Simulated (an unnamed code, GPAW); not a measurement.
# SnSe (model structure): what the settings do to the optical spectrum

Settings are changed, step by step, from a base run on SnSe (model structure). The structure is a model built here, which may or may not match a known phase. The cell is first relaxed with the unnamed code.

Program: GPAW 26.7.0. Level of theory: DFT, revPBE, plane-wave PAW (GPAW data sets), scalar-relativistic, RPA, optical limit. Results are calculated unless marked as measured.

### Step 1. The structure

The cell holds 4 atoms: 2 Sn and 2 Se. Its edges and angles: a = 4.692 Å, b = 4.092 Å, c = 29.764 Å, α = 90.0°, β = 90.0°, γ = 90.0°. All Ge replaced by Sn in a single layer of GeSe. Vacuum lies along c. The height across the vacuum is the one that the program set for its solve, not the one typed.

### Step 2. Relaxation

Spectra hang on bond lengths, so the cell is first brought to its minimum.

This step: DFT, revPBE, plane-wave PAW, default files, scalar-relativistic, relaxation (unnamed code).

input.yaml reads:

```yaml
crystal:
  lattice:
    - [4.692075, 0.0, 0.0]
    - [0.0, 4.092175, 0.0]
    - [0.0, 0.0, 18.78382]
  atoms:
    - { symbol: Sn, position: [0.891, 0.0, 0.57938127] }
    - { symbol: Sn, position: [0.391, 0.5, 0.42061873] }
    - { symbol: Se, position: [0.0, 0.0, 0.43723341] }
    - { symbol: Se, position: [0.5, 0.5, 0.56276659] }
  periodic: [true, true, false]
kpoints:
  mp_grid: { grid: [5, 6, 1] }
scf:
  occupations: { method: fermi_dirac, width: 0.05 }
hamiltonian:
  xc: revpbe
output:
  forces: true
  stress: true
  write_density: true
  write_potential: true
  elf: true
  volumetric_format: npy
relax:
  f_tol: 0.02
  max_steps: 50
  cell: {}
```

Launch:

```console
$ dft run input.yaml --threads 1 --pin off --max-ram 4096MiB --backend cpu --events-out ev --progress --plain --runs-dir out
```

Numbers of over 12 decimals in the logs are rounded to 6 here.

The program printed:

```text
[...]
F+E_penalty+E_count = -23009.11427307 eV   max|allowed force component| = 4.119e-3 eV/Å   (the final SCF, on the basis selected at the relaxed cell)
  cell:  # Å, volume = 585.7307 Å³
    - [4.584295, 0.0, 0.0]
    - [0.0, 4.292687, 0.0]
    - [0.0, 0.0, 29.764334]
  atoms:
    - { symbol: Sn, position: [0.904737, 0.0, 0.362530] }
    - { symbol: Sn, position: [0.404737, 0.5, 0.268555] }
    - { symbol: Se, position: [-0.013737, 0.0, 0.271303] }
    - { symbol: Se, position: [0.486263, 0.5, 0.359782] }
[key lines of the parts left out:]
SCF converged after 8 iterations
Free energy (F): -23009.114273 eV
Fermi energy:    -3.831292 eV
P = ½ c Tr σ = -0.0127 N/m
```

Wall time 3.6 min (1 thread of Arm Neoverse V1, shared host); peak memory 0.69 GiB.

With the open boundary the program solves in a cell lengthened to 29.8 Å along the normal; volumes below are of that cell.

Relaxation path:

```csv
step,energy less that of the first step (eV),largest force component (eV/Å),volume (Å³)
1,0.0000,0.2489,571.50
2,-0.0461,0.2695,589.15
3,-0.0362,0.2151,597.51
4,-0.0635,0.0811,601.71
5,-0.0702,0.0277,597.73
6,-0.0756,0.0055,587.17
7,-0.0763,0.0040,585.73
8*,-0.0768,0.0041,585.73
```

Relaxation steps marked * repeat the geometry before them on a plane-wave basis chosen anew for their cell, so energy and pressure can jump there. Relaxation step 3 was tried and not accepted.

Forces are held to the 4 operations that the run works with; a distortion that breaks them can't arise in this run.

```
cell as run  before  after  change
      a (Å)   4.692  4.584  -2.3 %
      b (Å)   4.092  4.293  +4.9 %
```

The atoms that moved most (Å, along periodic axes as changes of fractional coordinates times the final cell, across vacuum about the mean position):

```csv
atom,dx,dy,dz,length
Se3,-0.063,0.000,-0.138,0.151
Se4,-0.063,0.000,0.138,0.151
Sn2,0.063,0.000,0.093,0.112
Sn1,0.063,0.000,-0.093,0.112
```

Final coordinates:

```xyz
4
Lattice="4.5843 0.0000 0.0000 0.0000 4.2927 0.0000 0.0000 0.0000 29.7643" Properties=species:S:1:pos:R:3
Sn    4.1476    0.0000   10.7905
Sn    1.8554    2.1463    7.9934
Se   -0.0630    0.0000    8.0752
Se    2.2292    2.1463   10.7087
```

The relaxation ends with a largest force component of 0.0041 eV/Å.

### Step 3. Ground state

First the ground state: is it a metal or has it a gap?

This step: DFT, revPBE, plane-wave PAW (GPAW data sets), scalar-relativistic, ground state (GPAW 26.7.0).

The cell differs from the one that the last finished run ended in (c 29.764 → 18.784 Å).

gs.py reads:

```python
from ase import Atoms
from ase.dft.bandgap import bandgap
from gpaw import GPAW, PW, FermiDirac

atoms = Atoms(['Sn', 'Sn', 'Se', 'Se'],
              cell=[[4.584294887000, 0.000000000000, 0.000000000000],
                    [0.000000000000, 4.292687214800, 0.000000000000],
                    [0.000000000000, 0.000000000000, 18.783820000000]],
              scaled_positions=[[0.904736547900, 0.000000000000, 0.574455040400],
                                [0.404736547900, 0.500000000000, 0.425544959600],
                                [0.986263452100, 0.000000000000, 0.429899567300],
                                [0.486263452100, 0.500000000000, 0.570100432700]],
              pbc=[True, True, False])
atoms.calc = GPAW(mode=PW(400), xc='revPBE', kpts={'size': (5, 5, 1), 'gamma': True},
                  occupations=FermiDirac(0.05), maxiter=150, txt='gs.txt')
print('energy (eV)', atoms.get_potential_energy())
print('Fermi level (eV)', atoms.calc.get_fermi_level())
print('valence electrons', atoms.calc.get_number_of_electrons())
print('gap (eV)', bandgap(atoms.calc, output=None)[0])
print('direct gap (eV)', bandgap(atoms.calc, direct=True, output=None)[0])
atoms.calc.write('gs.gpw')
```

Launch:

```console
$ OMP_NUM_THREADS=1 python gs.py
```

The program printed:

```text
__  _  _
 | _ |_)|_||  |
 |__||  | ||/\| - 26.7.0

Versions:
  Python: 3.12.14
  ASE:    3.29.0
  Numpy:  2.5.5
  Scipy:  1.18.1
  Libxc:  7.0.0

Input parameters:
  mode=PW(ecut=400.0),
  kpts=MonkhorstPack(size=(5, 5, 1), gamma=True),
  maxiter=150,
  occupations=Occupations(name='fermi-dirac', width=0.05, fixmagmom=False),
  xc=XC(name='revPBE')

Diagonalizing LCAO Hamiltonian
Converting LCAO to pw mode
[...]
|         24 |         2.594 |     0.000 |
|         25 |         3.142 |     0.000 |

Gap: 1.184 eV
Transition (v -> c):
  (s=0, k=6, n=19, [0.40, 0.00, 0.00]) -> (s=0, k=2, n=20, [0.00, 0.40, 0.00])
Direct/indirect transitions are different
Direct gap: 1.219 eV
Transition at: (s=0, k=6, n=19, [0.40, 0.00, 0.00])
vacuum-level: 2.972  # V

--- standard output ---
energy (eV) -15.375732
Fermi level (eV) -0.892747
valence electrons 40.0
gap (eV) 1.184165
direct gap (eV) 1.219025
[key lines of the parts left out:]
Converged in 10 steps
Free energy:     -15.375733
dipole moment: (23.948785, -30.311715, 0.000159)  # |e|*Ang
```

Numbers from this step:

| Quantity | Value |
| --- | --- |
| energy | -15.38 eV |
| Fermi energy | -0.8927 eV |
| gap on the k-mesh | 1.184 eV |
| direct gap on the mesh | 1.219 eV |
| electrons | 40 |

There is a gap, 1.18 eV on this mesh (points off the mesh can give less), so no carriers' term is needed.

### Step 4. Bands for the response

At the fixed density, many empty bands are solved on the mesh of the response, since the spectrum sums over them.

This step: DFT, revPBE, plane-wave PAW (GPAW data sets), scalar-relativistic, bands at fixed density (GPAW 26.7.0).

nscf.py reads:

```python
from ase.dft.bandgap import bandgap
from gpaw import GPAW, FermiDirac

calc = GPAW('gs.gpw').fixed_density(kpts={'size': (12, 13, 1), 'gamma': True}, nbands=81, convergence={'bands': 75},
                                    occupations=FermiDirac(0.001), txt='nscf.txt')
print('gap (eV)', bandgap(calc, output=None)[0])
print('direct gap (eV)', bandgap(calc, direct=True, output=None)[0])
print('top band over the Fermi level (eV)', min(calc.get_eigenvalues(kpt=k)[74] for k in range(len(calc.get_ibz_k_points()))) - calc.get_fermi_level())
calc.write('full.gpw', mode='all')
```

Launch:

```console
$ OMP_NUM_THREADS=1 python nscf.py
```

The program printed:

```text
Diagonalizing LCAO Hamiltonian
Converting LCAO to pw mode
convergence criteria:
- Maximum integral of absolute [eigenst]ate change: 4e-08 eV^2 / valence electron
maximum number of iterations: 150

SCF iterations
|iter     |      energy | eigst |  dens |
|iter:   1||             | +3.45 |       |
|iter:   2||             | +2.12 |       |
|iter:   3||             | +1.36 |       |
[...]
|iter:  20||             | -7.02 |       |
|iter:  21||             | -7.32 |       |
|iter:  22||             | -7.61c|       |
SCF steps: 22
  __  _  _
 | _ |_)|_||  |
 |__||  | ||/\| - 26.7.0

Versions:
  Python: 3.12.14
  ASE:    3.29.0
  Numpy:  2.5.5
  Scipy:  1.18.1
  Libxc:  7.0.0

Input parameters:
  mode=PW(ecut=400.0),
  convergence={'bands': 75},
  gpts=array([24, 20, 90]),
  kpts=MonkhorstPack(size=(12, 13, 1), gamma=True),
  maxiter=150,
  nbands=81,
  occupations=Occupations(name='fermi-dirac', width=0.001, fixmagmom=False),
  parallel={},
  xc=XC(name='revPBE')

--- standard output ---
gap (eV) 1.215113
direct gap (eV) 1.215113
top band over the Fermi level (eV) 15.935773
```

Numbers from this step:

* gap on the k-mesh: 1.215 eV
* direct gap on the mesh: 1.215 eV

### Step 5. Dielectric function, RPA

Transitions between filled and empty bands, summed over the zone, give the optical response, so mesh, band count and broadening shape it.

The induced potential is part of this response.

This step: DFT, revPBE, plane-wave PAW (GPAW data sets), scalar-relativistic, RPA, optical limit (GPAW 26.7.0).

df.py reads:

```python
from gpaw.response.df import DielectricFunction

df = DielectricFunction('full.gpw', frequencies={'type': 'nonlinear', 'domega0': 0.03, 'omega2': 8},
                        ecut=30,
                        eta=0.1,
                        nbands=75,
                        truncation='2D',
                        txt='df.txt')
for direction in ['x', 'y', 'z']:
    df.get_polarizability(xc='RPA', direction=direction, filename=f'df_{direction}.csv')
```

Launch:

```console
$ OMP_NUM_THREADS=1 python df.py
```

The program printed:

```text
Using integrator: PointIntegrator
NonLinearFrequencyDescriptor(from 0.000 to 39.955 eV, 435 points)
Nonperiodic BCs:  [False False  True]
Using integrator: PointIntegrator
NonLinearFrequencyDescriptor(from 0.000 to 39.955 eV, 435 points)
Nonperiodic BCs:  [False False  True]

Calculating chi0 body with:
    Ground state adapter containing:
    Number of spins: 1
    Number of kpoints: 156
    Number of irreducible kpoints: 49
    Number of completely occupied states: 20
    Number of partially occupied states: 20

    Linear response parametrization:
    q_c: [0.0, 0.0, 0.0]
[...]
Calculating chi0 optical extensions with:
    Ground state adapter containing:
    Number of spins: 1
    Number of kpoints: 156
    Number of irreducible kpoints: 49
    Number of completely occupied states: 20
    Number of partially occupied states: 20

    Linear response parametrization:
    Number of frequency points: 435
    Planewave cutoff: 30.0
    Number of bands: 75
    Number of planewaves: 127
    Broadening (eta): 0.1
Integrating chi0 head and wings.

Symmetries of q_c:
    Direct symmetries (Uq -> q): 2
    Indirect symmetries (TUq -> q): 2
In total 4 allowed symmetries.

49 groups of equivalent kpoints. 68.589744% reduction.

Integral kind: spectral function wings
```

Read-outs, printed or worked out from the files:

```
static polarisability along x : 7.029 Å
```

The absorbance of the free sheet has structure finer than the step of the table below, so its rows give means over 0.5 eV, whole bins alone (the curve runs from 0 to 15.9 eV). Peaks (eV: height): E ∥ x 2.21: 16.1, 2.78: 16.1, 3.22: 16.1, 7.91: 6.86; E ∥ y 2.21: 19.2, 2.82: 18.3, 7.91: 6.81.

Sum at mesh points, not converged in k; values under the direct gap are tails of Lorentzian lines. Absorbance of the free sheet against photon energy; means over each step:

| photon energy (eV) | E ∥ x (%) | E ∥ y (%) |
| --- | --- | --- |
| 0.5 | 0.0623 | 0.0496 |
| 1.0 | 1.03 | 0.308 |
| 1.5 | 3.17 | 3.81 |
| 2.0 | 9.99 | 11.8 |
| 2.5 | 14.4 | 15.6 |
| 3.0 | 14.9 | 15.4 |
| 3.5 | 13.2 | 12.9 |
| 4.0 | 9.15 | 9.47 |
| 4.5 | 8.30 | 8.21 |
| 5.0 | 6.40 | 6.73 |
| 5.5 | 5.57 | 6.10 |
| 6.0 | 5.43 | 6.22 |
| 6.5 | 5.05 | 5.67 |
| 7.0 | 5.20 | 5.16 |
| 7.5 | 4.46 | 4.70 |
| 8.0 | 6.08 | 6.04 |
| 8.5 | 5.73 | 6.08 |
| 9.0 | 5.38 | 5.33 |
| 9.5 | 4.70 | 4.21 |
| 10.0 | 4.96 | 4.02 |
| 10.5 | 4.97 | 3.90 |
| 11.0 | 4.86 | 3.97 |
| 11.5 | 4.54 | 3.89 |
| 12.0 | 4.17 | 3.63 |
| 12.5 | 3.32 | 3.03 |
| 13.0 | 2.97 | 2.55 |
| 13.5 | 2.37 | 2.19 |
| 14.0 | 2.15 | 2.00 |
| 14.5 | 2.02 | 2.03 |
| 15.0 | 1.85 | 1.82 |
| 15.5 | 1.87 | 1.85 |

### Step 6. Broadening, 0.3 eV

The broadening is typed; it stands in for lifetimes and for the finite mesh, and it sets peak heights.

df.py reads:

```python
from gpaw.response.df import DielectricFunction

df = DielectricFunction('full.gpw', frequencies={'type': 'nonlinear', 'domega0': 0.03, 'omega2': 8},
                        ecut=30,
                        eta=0.3,
                        nbands=75,
                        truncation='2D',
                        txt='df.txt')
for direction in ['x']:
    df.get_polarizability(xc='RPA', direction=direction, filename=f'df_{direction}.csv')
```

Launch:

```console
$ OMP_NUM_THREADS=1 python df.py
```

The program printed:

```text
Using integrator: PointIntegrator
NonLinearFrequencyDescriptor(from 0.000 to 39.955 eV, 435 points)
Nonperiodic BCs:  [False False  True]
Using integrator: PointIntegrator
NonLinearFrequencyDescriptor(from 0.000 to 39.955 eV, 435 points)
Nonperiodic BCs:  [False False  True]

Calculating chi0 body with:
    Ground state adapter containing:
    Number of spins: 1
    Number of kpoints: 156
    Number of irreducible kpoints: 49
    Number of completely occupied states: 20
    Number of partially occupied states: 20

    Linear response parametrization:
    q_c: [0.0, 0.0, 0.0]
[...]
Calculating chi0 optical extensions with:
    Ground state adapter containing:
    Number of spins: 1
    Number of kpoints: 156
    Number of irreducible kpoints: 49
    Number of completely occupied states: 20
    Number of partially occupied states: 20

    Linear response parametrization:
    Number of frequency points: 435
    Planewave cutoff: 30.0
    Number of bands: 75
    Number of planewaves: 127
    Broadening (eta): 0.3
Integrating chi0 head and wings.

Symmetries of q_c:
    Direct symmetries (Uq -> q): 2
    Indirect symmetries (TUq -> q): 2
In total 4 allowed symmetries.

49 groups of equivalent kpoints. 68.589744% reduction.

Integral kind: spectral function wings
```

This step gave:

```
static polarisability along x : 6.924 Å
```

The absorbance of the free sheet has structure finer than the step of the table below, so its rows give means over 0.5 eV, whole bins alone (the curve runs from 0 to 15.9 eV). Peaks (eV: height): base run 2.21: 16.1, 2.78: 16.1, 3.22: 16.1, 7.91: 6.86; broadening, 0.3 eV 3.22: 13.7.

The runs together. The absorbance of the free sheet by photon energy; means over each step:

```
photon energy (eV)  base run (%)  broadening, 0.3 eV (%)
               0.5        0.0623                   0.167
               1.0          1.03                    1.11
               1.5          3.17                    3.47
               2.0          9.99                    8.47
               2.5          14.4                    12.5
               3.0          14.9                    13.5
               3.5          13.2                    12.3
               4.0          9.15                    9.57
               4.5          8.30                    8.34
               5.0          6.40                    6.92
               5.5          5.57                    6.00
               6.0          5.43                    5.65
               6.5          5.05                    5.36
               7.0          5.20                    5.27
               7.5          4.46                    5.09
               8.0          6.08                    5.68
               8.5          5.73                    5.66
               9.0          5.38                    5.37
               9.5          4.70                    4.97
              10.0          4.96                    4.98
              10.5          4.97                    4.93
              11.0          4.86                    4.81
              11.5          4.54                    4.52
              12.0          4.17                    4.11
              12.5          3.32                    3.52
              13.0          2.97                    3.06
              13.5          2.37                    2.60
              14.0          2.15                    2.34
              14.5          2.02                    2.17
              15.0          1.85                    2.03
              15.5          1.87                    1.96
```

The static polarisability goes from 7.03 to 6.92 Å.

### Step 7. Local-field cutoff, 15 eV

The size of the dielectric matrix is changed.

df.py reads:

```python
from gpaw.response.df import DielectricFunction

df = DielectricFunction('full.gpw', frequencies={'type': 'nonlinear', 'domega0': 0.03, 'omega2': 8},
                        ecut=15,
                        eta=0.1,
                        nbands=75,
                        truncation='2D',
                        txt='df.txt')
for direction in ['z']:
    df.get_polarizability(xc='RPA', direction=direction, filename=f'df_{direction}.csv')
```

Launch:

```console
$ OMP_NUM_THREADS=1 python df.py
```

The program printed:

```text
Using integrator: PointIntegrator
NonLinearFrequencyDescriptor(from 0.000 to 39.955 eV, 435 points)
Nonperiodic BCs:  [False False  True]
Using integrator: PointIntegrator
NonLinearFrequencyDescriptor(from 0.000 to 39.955 eV, 435 points)
Nonperiodic BCs:  [False False  True]

Calculating chi0 body with:
    Ground state adapter containing:
    Number of spins: 1
    Number of kpoints: 156
    Number of irreducible kpoints: 49
    Number of completely occupied states: 20
    Number of partially occupied states: 20

    Linear response parametrization:
    q_c: [0.0, 0.0, 0.0]
[...]
Calculating chi0 optical extensions with:
    Ground state adapter containing:
    Number of spins: 1
    Number of kpoints: 156
    Number of irreducible kpoints: 49
    Number of completely occupied states: 20
    Number of partially occupied states: 20

    Linear response parametrization:
    Number of frequency points: 435
    Planewave cutoff: 15.0
    Number of bands: 75
    Number of planewaves: 47
    Broadening (eta): 0.1
Integrating chi0 head and wings.

Symmetries of q_c:
    Direct symmetries (Uq -> q): 2
    Indirect symmetries (TUq -> q): 2
In total 4 allowed symmetries.

49 groups of equivalent kpoints. 68.589744% reduction.

Integral kind: spectral function wings
```

The local-field cutoff is low, so local fields may not be converged.

(Continued in part 2 of 2.)

[Machine, clock and banner lines and Python warnings are left out of the logs.]

[Logs are printed without paths, hosts, clocks, repeated set-up lines and the standing remarks that a program may print on its own settings, such as how far it seeks lower states.]

[Hosts, paths, dates, database ids (printed as entryN), source tags and the programs' standing remarks are cut or masked in the printed files.]
